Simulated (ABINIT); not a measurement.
# Excitons of H (Cmce): kernels and approximations, part 2 of 2

Aim: the absorption spectrum of H (Cmce) with electron-hole interaction, and what each part of the kernel does.

ABINIT 10.8.3.22 (patched build); PBEsol and many-body steps on it, plane waves. Known limits of the many-body steps: not at the basis limit; coarse k mesh; bindings not settled in the k mesh.

So far. Step 12 (Empty states on the mesh, 4×4×4 mesh, 18 bands): On this mesh the gap is 9.263 eV.

**13. Denser, shifted k mesh (4×4×4)**

This step: Bethe-Salpeter equation on PBEsol with a scissors shift, plane waves, norm-conserving pseudopotentials.

run.abi

```
acell 3*1.0 Angstrom
rprim 
  2.623481379900 -2.566904816800 0.000000000000
  2.623481379900 2.566904816800 0.000000000000
  0.000000000000 0.000000000000 4.141818000000
ntypat 1
znucl 1
natom 4
typat 1 1 1 1
xred 
  0.953295630000 0.046704370000 0.068508890000
  0.453295630000 0.546704370000 0.431491110000
  0.546704370000 0.453295630000 0.568508890000
  0.046704370000 0.953295630000 0.931491110000
pp_dirpath "pseudos"
pseudos "H.upf"
ecut 32
ngkpt 4 4 4
nshiftk 1
shiftk 0.11 0.21 0.31
kptopt 3
chksymbreak 0
istwfk *1
occopt 1
irdwfk 1
optdriver 99
bs_calctype 1
mbpt_sciss 5.710 eV
bs_loband 1
nband 8
bs_exchange_term 1
bs_coulomb_term 21
bs_coupling 0
bs_algorithm 2
bs_freq_mesh 0 22 0.1 eV
zcut 0.15 eV
ecuteps 3
ecutwfn 16
inclvkb 2
mdf_epsinf 1.38
irdden 1
bs_haydock_niter 300
bs_haydock_tol -0.02 0
indata_prefix "in"
outdata_prefix "out"
tmpdata_prefix "tmp"
```

Command:

```
abinit run.abi > log
```

Run time: 45 s. Hardware: 1 MPI rank of Intel Xeon Platinum 8259CL at 2.50GHz (Skylake/Cascade Lake), shared host; peak memory 0.13 GiB.

This step gave:

```yaml
direct_gap_of_the_transition_levels: 15.54 eV
transitions_in_the_window: 768
coulomb_term_of_one_mesh_cell: 1.937 eV
```

The ε₂ has structure finer than the step of the table below, so its rows give means over 1 eV, whole bins alone (the curve runs from 0 to 21.9 eV). Peaks (eV: height): BSE 11.6: 9.19, 12.2: 4.49; no electron-hole interaction 16.3: 3.06; Kohn-Sham, no shift 10.6: 3.07.

Mean over the three Cartesian directions of q; broadening 0.15 eV; transition window only. Limits: finite bands, cutoff and mesh; coarse k mesh; exciton not shown settled in the k mesh. The ε₂ by photon energy; means over each step:

| photon energy (eV) | BSE | no electron-hole interaction | Kohn-Sham, no shift |
| --- | --- | --- | --- |
| 1 | 9.0e-4 | 3.0e-4 | 0.00102 |
| 2 | 0.00187 | 6.1e-4 | 0.00213 |
| 3 | 0.00300 | 9.4e-4 | 0.00348 |
| 4 | 0.00445 | 0.00133 | 0.00528 |
| 5 | 0.00646 | 0.00177 | 0.00789 |
| 6 | 0.00945 | 0.00231 | 0.0121 |
| 7 | 0.0144 | 0.00299 | 0.0202 |
| 8 | 0.0237 | 0.00390 | 0.0393 |
| 9 | 0.0450 | 0.00513 | 0.124 |
| 10 | 0.118 | 0.00694 | 1.63 |
| 11 | 1.25 | 0.00978 | 2.40 |
| 12 | 4.77 | 0.0147 | 0.892 |
| 13 | 0.405 | 0.0246 | 0.761 |
| 14 | 0.364 | 0.0512 | 0.599 |
| 15 | 0.224 | 0.248 | 0.607 |
| 16 | 0.336 | 2.34 | 0.421 |
| 17 | 0.282 | 1.90 | 0.437 |
| 18 | 0.222 | 0.746 | 0.325 |
| 19 | 0.141 | 0.738 | 0.167 |
| 20 | 0.121 | 0.585 | 0.0401 |
| 21 | 0.0896 | 0.569 | 0.0107 |

**14. Negative scissors**

Changes to run.abi since step 13:

```diff
@@ -17,6 +17,6 @@
 ecut 32
-ngkpt 4 4 4
+ngkpt 4 4 2
 nshiftk 1
-shiftk 0.11 0.21 0.31
-kptopt 3
+shiftk 0 0 0
+kptopt 1
 chksymbreak 0
@@ -27,18 +27,15 @@
 bs_calctype 1
-mbpt_sciss 5.710 eV
+mbpt_sciss -3.0 eV
 bs_loband 1
-nband 8
+nband 4
 bs_exchange_term 1
-bs_coulomb_term 21
+bs_coulomb_term 11
 bs_coupling 0
-bs_algorithm 2
-bs_freq_mesh 0 22 0.1 eV
+bs_algorithm 1
+bs_freq_mesh 0 10 0.1 eV
 zcut 0.15 eV
-ecuteps 3
+ecuteps 3.6
 ecutwfn 16
 inclvkb 2
-mdf_epsinf 1.38
-irdden 1
-bs_haydock_niter 300
-bs_haydock_tol -0.02 0
+irdscr 1
 indata_prefix "in"
```

Command:

```
abinit run.abi > log
```

Run time: 3 s. Hardware: 1 MPI rank; peak memory 0.06 GiB.

The run ended normally, though the input holds a fault or crude settings.

The fault put into this input: negative scissors.

**15. The runs together**

Times are wall times on 1 MPI rank of Intel Xeon Platinum 8259CL at 2.50GHz (Skylake/Cascade Lake), shared host, good to a factor of about two.

| run | mesh | transitions | broadening (eV) | direct gap (eV) | lowest state (eV) | binding (eV) | mesh cell's term (eV) | tallest peak (eV) | height | time |
| --- | --- | --- | --- | --- | --- | --- | --- | --- | --- | --- |
| excitons | 4×4×2 | 384 | 0.15 | 15.481 | 12.143 | 3.338 | 2.440 | 12.20 | 5.63 | 15 s |
| triplet (no exchange term) | 4×4×2 | 128 | 0.15 | 15.481 | 11.304 | 4.178 | 2.440 | - | - | 2.9 s |
| beyond Tamm-Dancoff | 4×4×2 | 128 | 0.15 | 15.481 | 12.310 | 3.171 | 2.440 | 12.30 | 3.32 | 4 s |
| RPA with local fields (no direct term) | 4×4×2 | 384 | 0.15 | 15.481 | - | - | - | 16.40 | 1.81 | 3.2 s |
| model screening | 4×4×2 | 384 | 0.15 | 15.481 | - | - | 2.440 | 12.30 | 6.07 | 16 s |
| denser, shifted k mesh (4×4×4) | 4×4×4 | 768 | 0.15 | 15.540 | - | - | 1.937 | 11.60 | 9.19 | 45 s |
| denser, shifted k mesh (4×4×4) | 4×4×4 | 768 | 0.15 | 15.540 | - | - | 1.937 | 11.60 | 9.19 | 45 s |

**16. Outcome**

```yaml
excitons: lowest state 12.143 eV (not settled in the k mesh)
triplet_no_exchange_term: lowest state 11.304 eV (not settled in the k mesh)
beyond_tamm_dancoff: lowest state 12.310 eV (not settled in the k mesh)
rpa_with_local_fields_no_direct_term: tallest peak 16.4 eV
model_screening: tallest peak 12.3 eV
denser_shifted_k_mesh_4x4x4: tallest peak 11.6 eV
denser_shifted_k_mesh_4x4x4: tallest peak 11.6 eV
```

**Reading.** On the 4×4×2 mesh the lowest exciton lies at 12.143 eV, 3.338 eV below the direct gap; one cell of the mesh carries a screened Coulomb term of 2.44 eV by a cubic estimate, rough for this lattice, so this binding is not shown settled. The rigid shift leaves the direct gap −0.14 eV from the G0W0 value, so all exciton energies with it are off by about as much; bindings are little touched. Triplet (no exchange term), against «excitons (4×4×2)»: the lowest state moves by −0.839 eV (keys changed: nband, bs_exchange_term and bs_freq_mesh). Triplets are dark. Beyond Tamm-Dancoff, against «excitons (4×4×2)»: the lowest state moves by +0.167 eV (keys changed: nband, bs_coupling and bs_freq_mesh). RPA with local fields (no direct term), against «excitons (4×4×2)»: the tallest peak goes from 12.20 eV to 16.40 eV (keys changed: bs_coulomb_term, bs_algorithm, bs_haydock_niter and bs_haydock_tol). Model screening, against «excitons (4×4×2)»: the tallest peak goes from 12.20 eV to 12.30 eV (keys changed: bs_coulomb_term, bs_algorithm, irdscr, mdf_epsinf, irdden, bs_haydock_niter and bs_haydock_tol). Denser, shifted k mesh (4×4×4), against «model screening (4×4×2)»: the tallest peak goes from 12.30 eV to 11.60 eV (keys changed: ngkpt, shiftk, kptopt, bs_freq_mesh and ecuteps). Denser, shifted k mesh (4×4×4), against «denser, shifted k mesh (4×4×4)»: the tallest peak stays. For «beyond Tamm-Dancoff» the program prints the energy to 0.01 eV alone, so further digits and smaller shifts mean nothing. A rigid shift treats all transitions alike. In the G0W0 table the openings from the upper filled bands to the empty bands at the same k run from +5.74 to +6.71 eV (median +5.85), where the shift is +5.71 eV, so peaks stand off by such differences. Lines within a few meV of each other can be one level split by numerical noise, or distinct levels. Screening is static and electronic alone, and only transitions inside the band window count. The 4×4×2 mesh is coarse for this cell, which bears on the long-range parts of exchange and screening.

[Paths, hosts, dates, memory and timing lines, banners, echoed tables and standing remarks are left out of the program output.]

[Logs are printed without paths, hosts, clocks, repeated set-up lines and the standing remarks that a program may print on its own settings, such as how far it seeks lower states.]

[Runs of the session that timed out or met a known fault of the program may be left out.]

[Hosts, paths, dates, database ids (printed as entryN), source tags and the programs' standing remarks are cut or masked in the printed files.]

[G0W0 gaps are taken among the corrected bands and points alone; a level outside them can change the order at an edge.]

[Where the unnamed code stands beside ABINIT at settings called matched, ABINIT's density can come from a denser mesh and the files from another edition; pairs whose starting gaps differed by over 0.03 eV were left out, so agreement reads better than it is.]
